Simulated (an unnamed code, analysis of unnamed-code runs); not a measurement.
# Charge state −1 of V_K in K2TiF6 (P-3m1), part 2 of 2

Aim: the structure, spin and electronic states of V_K in K2TiF6 (P-3m1) with charge −1. The model is a cell of 54 host atoms with 1 K taken out.

unnamed code; plane-wave PAW DFT, r2SCAN; relaxation and single points of a defect supercell at fixed charge in a uniform background.

So far: The starting structure; Geometry, r2SCAN.

### 3. Levels and charges at this geometry

Level of this step: plane-wave PAW DFT, r2SCAN; single point of a charged defect supercell on the structure relaxed with r2SCAN (unnamed code).

This run also reports how far each state near the gap is spread.

File qm1.point/input.yaml:

```yaml
crystal:
  checkpoint: "../qm1.relax_smeared.run"
  host: checkpoint
total_charge: -1
basis:
  ecutwfc: 500
  xc_grid: 2
hamiltonian:
  xc: r2scan
kpoints:
  mp_grid: { grid: [1, 1, 1] }
scf:
  occupations: { method: fermi_dirac, width: 0.01 }
  max_iter: 100
output:
  forces: true
  eigenvalues: true
  charged_corrections:
    epsilon: [2.35, 2.35, 2.3]
    static_epsilon: [9.46, 9.46, 10.69]
    defect_position: [0.666667, 0.666667, 0.649864]
  eigenstates: { localisation: true }
  populations: true
  band_densities: [{ bands: [v1, v1] }, { bands: [c1, c1] }]
  write_density: true
  write_potential: true
  volumetric_format: npy
  elf: true
checkpoint:
  read: "../qm1.relax_smeared.run"
  write: "../qm1.point.run"
  compress: false
  write_wavefunctions: false
  write_every: 100000
```

On the command line:

```bash
dft run input.yaml --threads 4 --pin off --max-ram 7536MiB --backend cpu --events-out ev --progress --plain --runs-dir out
```

Numbers of over 12 decimals in the logs are rounded to 6 here.

The log of the run:

```text
[...]
crystal.checkpoint: the structure is that of <dir>, a `relax` run, at its step 6: its result, under r2scan at a charge of -1 e; 53 atoms read, 0 with a starting moment; crystal.structure_sha256 for this input is
[...]
Crystal: 53 atoms, lattice volume = 777.384 Å³
Basis set: ecut = 500 eV, 19725 PW (Γ), exchange–correlation on 150×150×144 points (8 copies of the dense FFT grid, shifted against one another)
Bands: 265, of which v1, the nominal top of the filled ones, is band 212 counted from 1 (211 counted from 0)
Symmetry: 1 space group operations
[...]
k-points: 1
[...]
SCF iter   1: F=—  HF=-61222.517429 eV  |F-HF|=—  |Δ(HF+E_count)|=         —  Δρ=9.05e-7  dr2=6.14e-9  dr2_τ=5.20e-10  ethr=4.59e-12  ⟨swp⟩=3.0  Hψ=674  notcnv=0
[...]
SCF iter   2: F=-61222.517429 eV  HF=-61222.517429 eV  |F-HF|=3.59e-9  |Δ(HF+E_count)|=   3.65e-9  Δρ=5.62e-7  dr2=3.00e-9  dr2_τ=1.91e-10  ethr=1.45e-12  ⟨swp⟩=6.0  Hψ=1116  notcnv=0
SCF 1 converged in 2 iterations: F = -61222.517429 eV  dr2 = 3.00e-9
[...]
WARN: The input density's exchange-correlation potential varies sharply where the density is thin. Do not read a vacuum level from v_tot or v_xc, or from such a field of the output density. [...]
SCF converged after 2 iterations
Free energy (F): -61222.517429 eV
[...]
Internal energy: -61222.517429 eV  (E = F + TS)
E sigma→0 (E₀):  -61222.517429 eV
Fermi energy:    3.564693 eV
[...]
--- Forces (eV/Å), atoms counted from 1 ---
  atom   1  K     -0.00064171    -0.00042033    -0.00000825
  atom   2  K     -0.00038555     0.00041783     0.00009873
  [... 12 atoms left out ...]
  atom  15  F     -0.00023112    -0.00004611    -0.00030070
  [... 21 atoms left out ...]
  atom  37  F      0.00075985     0.00046577    -0.00091835
  [... 3 atoms left out ...]
  atom  41  F     -0.00139127     0.00082204    -0.00090350
  [... 2 atoms left out ...]
  atom  44  F      0.00000201    -0.00140758    -0.00104440
  [... 1 atom left out ...]
  atom  46  F      0.00013510     0.00069266    -0.00031459
  atom  47  F     -0.00031867     0.00024560    -0.00084968
  [... 1 atom left out ...]
  atom  49  F     -0.00070715    -0.00042879    -0.00113275
  atom  50  F     -0.00087286    -0.00031090    -0.00050936
  atom  51  F      0.00022712    -0.00043419    -0.00087774
  atom  52  F      0.00019736    -0.00038384    -0.00036973
  [... 1 atom left out ...]
  max |Σ_I F_I| component: 1.17e-3 eV/Å
[...]
F Makov-Payne    = n/a  (the rows are of the electrons' constant alone; dft place-levels tells what screens the charge)
[...]
--- Band table (eV) ---
[...]
--- Löwdin populations: 53 sites ---
  site symbol       q [e]
     0      K      8.1593
     1      K      8.1593
  [... 12 atoms left out ...]
    14      F      7.5134
  [... 21 atoms left out ...]
    36      F      7.5095
  [... 3 atoms left out ...]
    40      F      7.5094
  [... 2 atoms left out ...]
    43      F      7.5094
  [... 1 atom left out ...]
    45      F      7.5148
    46      F      7.5149
  [... 1 atom left out ...]
    48      F      7.5148
    49      F      7.5148
    50      F      7.5149
    51      F      7.5148
  [... 1 atom left out ...]
  spilling = 0.002774 (of n_electrons = 424.000000)
--- Band densities, each state counted as filled ---
  window                                       electrons  max residual (eV)  cut levels
  bands: [v1, v1]                               2.000000             1.2e-9           0
  bands: [c1, c1]                               2.000000             4.2e-6           0
```

It took 8.1 s on 4 threads of Arm Neoverse V1, shared host; peak memory 1.4 GiB.

States next to the filling edge at the first k-point, on the run's own zero (eigenstates.tsv). The participation number counts the atoms that a state is spread over, of 53; bands count from 0.

```
spin  band  energy (eV)  occupation  participation  largest share on  share
both   206        0.751        2.00           15.7               F17   0.13
both   207        0.751        2.00           15.7               F12   0.13
both   208        0.766        2.00           13.9               F48   0.13
both   209        0.832        2.00           15.0               F14   0.12
both   210        0.832        2.00           15.0               F12   0.13
both   211        0.844        2.00           27.0               F12   0.05
both   212        6.281        0.00            5.8               Ti9   0.24
both   213        6.318        0.00            4.6               Ti9   0.36
both   214        6.319        0.00            4.6               Ti8   0.34
both   215        6.358        0.00            6.3               Ti9   0.24
both   216        6.358        0.00            6.3               Ti8   0.24
```

Under r2SCAN at the zone centre alone, the highest filled state is spread over 27 of 53 atoms, and the lowest empty one, 5.44 eV above it, is spread over 6 of 53 atoms.

Valence electrons by atom (Löwdin), nearest atoms first, with the excess over far atoms of the same element, which can also hold differences between inequivalent host sites (the log counts sites from 0):

```
atom  distance from the centre (Å)  electrons  excess
 F37                          2.86      7.509  -0.026
 F41                          2.86      7.509  -0.026
 F44                          2.86      7.509  -0.026
 F52                          2.96      7.515  -0.021
 F49                          2.96      7.515  -0.021
 F46                          2.96      7.515  -0.021
 F50                          2.96      7.515  -0.021
 F47                          2.96      7.515  -0.021
```

Smooth density of the highest filled band in the ac plane at fractional y = 0.667, through the centre, with atoms of K and Ti and F within 0.45 Å of it.

Ten steps, logarithmic in the rise over the least value, from '0' (-0.02 × 1e-2 Å⁻³) to '9' (5.89 × 1e-2 Å⁻³), each cell a mean:
```
0000000000000110000000000000
0000000000002541000000000000
0000000000003872000000000000
0000000000001331000000000000
0000000000000000000000000000
0000000000000000000000000000
0000000000000000000000000000
0001332000000000000000000000
0013895100000000000000000000
0013895100000000000000000000
0001342000000000000000000000
0000000000000000000000000000
0000000000000110000000000000
0000000000002542000000000000
0000100000014983000000000000
0000000000003652000000000000
0000000000000110000000000000
0000000000000000000000000000
0000000000000000000000000000
0000221000000000000000000000
0002673000000000000000000000
0002673000000000000000000000
0000111000000000000000000000
0000000000000000000000000000
```
Columns run along a (9.9 Å), rows up along c (9.2 Å). Atoms in or near the plane, at fractional coordinates: K at (0.00, 0.36), K at (0.67, 0.15), Ti at (0.33, 0.00), F at (0.48, 0.38), F at (0.17, 0.12), K at (0.98, 0.84), Ti at (0.33, 0.50), F at (0.49, 0.89), F at (0.17, 0.61).

Smooth density of the lowest empty band in the ac plane at fractional y = 0.667, through the centre, with atoms of K and Ti and F within 0.45 Å of it.

Ten steps, logarithmic in the rise over the least value, from '0' (0.00 Å⁻³) to '9' (0.55 Å⁻³), each cell a mean:
```
0000000289721000000000000000
0000000489720131000000000000
0000000256411320000000000000
0000000122100210000000000000
0000000000000000000000000000
0000000000000000000000000000
0000000000000000000000000000
0000000000000000000000000000
0000000001000000000000000000
0000100024200000000000000000
0000000035300000000000000000
0000000245431000000000000000
0000000235420000000000000000
0000000025300000000000000000
0000000012100010000000000000
0000000000000100000000000000
0000000000000000000000000000
0000000000000000000000000000
0000000000000000000000000000
0000110011100000000000000000
0000131134320000000000000000
0001310268730000000000000000
0000100179820000000000000000
0000002489841000000000000000
```
Columns run along a (9.9 Å), rows up along c (9.2 Å). Atoms in or near the plane, at fractional coordinates: K at (0.00, 0.36), K at (0.67, 0.15), Ti at (0.33, 0.00), F at (0.48, 0.38), F at (0.17, 0.12), K at (0.98, 0.84), Ti at (0.33, 0.50), F at (0.49, 0.89), F at (0.17, 0.61).

Valence density in the ac plane at fractional y = 0.667, through the centre, with atoms of K and Ti and F within 0.45 Å of it. It is the smooth field of the valence electrons, not physical close to the nuclei.

Values in units of 1e0 e/Å³, 13 rows by 16 columns, each cell a mean:
```
0.4 0.1 0.1 0.1 2.0 4.9 1.7 2.8 2.3 0.2 0.0 0.0 0.0 0.0 0.1 0.5
2.7 0.5 0.0 0.1 0.2 0.2 0.6 6.5 5.4 0.3 0.0 0.0 0.0 0.1 0.8 3.1
2.6 0.4 0.0 0.0 0.0 0.0 0.1 0.5 0.5 0.1 0.0 0.0 0.0 0.0 0.7 2.9
0.3 0.1 0.3 0.3 0.1 0.0 0.0 0.0 0.0 0.0 0.0 0.0 0.0 0.0 0.1 0.4
0.0 0.5 5.5 4.6 0.4 0.1 0.1 0.0 0.0 0.0 0.0 0.0 0.0 0.0 0.0 0.0
0.0 0.4 3.8 3.3 1.5 3.3 1.0 0.1 0.0 0.0 0.0 0.0 0.0 0.0 0.0 0.0
0.2 0.1 0.2 0.3 3.2 8.3 2.9 0.5 0.3 0.0 0.0 0.0 0.0 0.0 0.0 0.2
2.4 0.6 0.1 0.1 0.6 1.5 1.0 5.6 4.2 0.3 0.0 0.0 0.0 0.0 0.3 2.0
3.5 0.9 0.1 0.1 0.1 0.1 0.4 4.1 3.1 0.2 0.0 0.0 0.0 0.0 0.5 3.1
0.9 0.2 0.1 0.1 0.0 0.0 0.1 0.2 0.2 0.2 0.5 0.4 0.1 0.0 0.1 0.7
0.0 0.3 2.1 1.7 0.2 0.0 0.1 0.0 0.1 0.9 3.3 2.6 0.4 0.0 0.0 0.0
0.0 0.6 7.0 5.5 0.7 0.7 0.3 0.1 0.1 0.8 3.0 2.3 0.4 0.0 0.0 0.0
0.0 0.1 0.9 0.9 3.3 7.4 2.2 0.2 0.1 0.1 0.3 0.3 0.1 0.0 0.0 0.0
```
Columns run along a (9.9 Å), rows up along c (9.2 Å). Atoms in or near the plane, at fractional coordinates: K at (0.00, 0.36), K at (0.67, 0.15), Ti at (0.33, 0.00), F at (0.48, 0.38), F at (0.17, 0.12), K at (0.98, 0.84), Ti at (0.33, 0.50), F at (0.49, 0.89), F at (0.17, 0.61).

From the caveats of place-levels on the r2SCAN run of this state at the zone centre alone, each cut to its opening words:

- charge −1: it parts from the run at its places by a charge that spreads by about 3.5 Å along one vector (1.5 Å or more is wide), by its potential at epsilon [2.35, 2.35, [...]
- charge −1: its only k-point is the zone centre, where a defect's energies can be off by tenths of an eV or more
- charge −1: its alignment with the host at atomic sites is doubtful: the mean over the far sites moves by -0.0546 eV from their farther parts to their nearer, more than [...]
- charge −1: the far atoms show a dipole or second moment of the defect's charge, for which the correction takes or leaves out 0.078 eV: further moments aren't read, and [...]
- charge −1: its displacements don't fall off away from the defect: farther atoms stand 0.052 Å off the host's places

### 4. Results

```yaml
charge: −1
total_moment: none, the run has no spin polarisation
energy_gained_in_the_first_finished_relaxation_of_this_state_as_set_up: 0.80 eV, from the randomly displaced start
largest_displacement_from_the_ideal_sites: 0.19 Å
atoms_nearest_to_the_centre: F 2.86, F 2.86, F 2.86, F 2.96, F 2.96, F 2.96, F 2.96, F 2.96, F 2.97 Å
highest_filled_state_at_the_first_k_point: spread over 27 of 53 atoms
lowest_empty_state_at_the_first_k_point: 5.44 eV above it, spread over 6 of 53 atoms
```

At charge −1 the cell relaxes by 0.80 eV from its start (a figure that depends in part on that start) in its first finished relaxation; after the last one (r2SCAN) atoms stand up to 0.19 Å from the ideal sites; at the first k-point the highest filled state is spread over 27 of 53 atoms and the lowest empty one lies 5.44 eV above it. place-levels (r2SCAN) holds charge −1 at 0 μB, and puts (0/−1) at 0.23 eV above the valence top, with a gap of 5.47 eV. The energy fell by 0.795 eV from the randomly displaced start; against the sites as typed, K30 ends farthest off, by 0.19 Å. Against a neutral run at the same places, place-levels reads the difference in charge as wide (3.45 Å where it is widest against the cell, wide from 1.48 Å); the carrier so read can be that of either run. Limits: sampling at the zone centre alone can move energies of charged and open-shell states by tenths of an eV or more in cells of this size; r2SCAN makes the gap too small and tends to spread out bound carriers.

[Logs are printed without paths, hosts, clocks, repeated set-up lines and the standing remarks that a program may print on its own settings, such as how far it seeks lower states.]

[Hosts, paths, dates, database ids (printed as entryN), source tags and the programs' standing remarks are cut or masked in the printed files.]

[A defect's name tells the site on which it was built; relaxed atoms can leave that site.]

[For some hosts the program warned that the k-mesh of the response run may be too coarse for force constants and the static dielectric constant; such warnings are not shown here.]
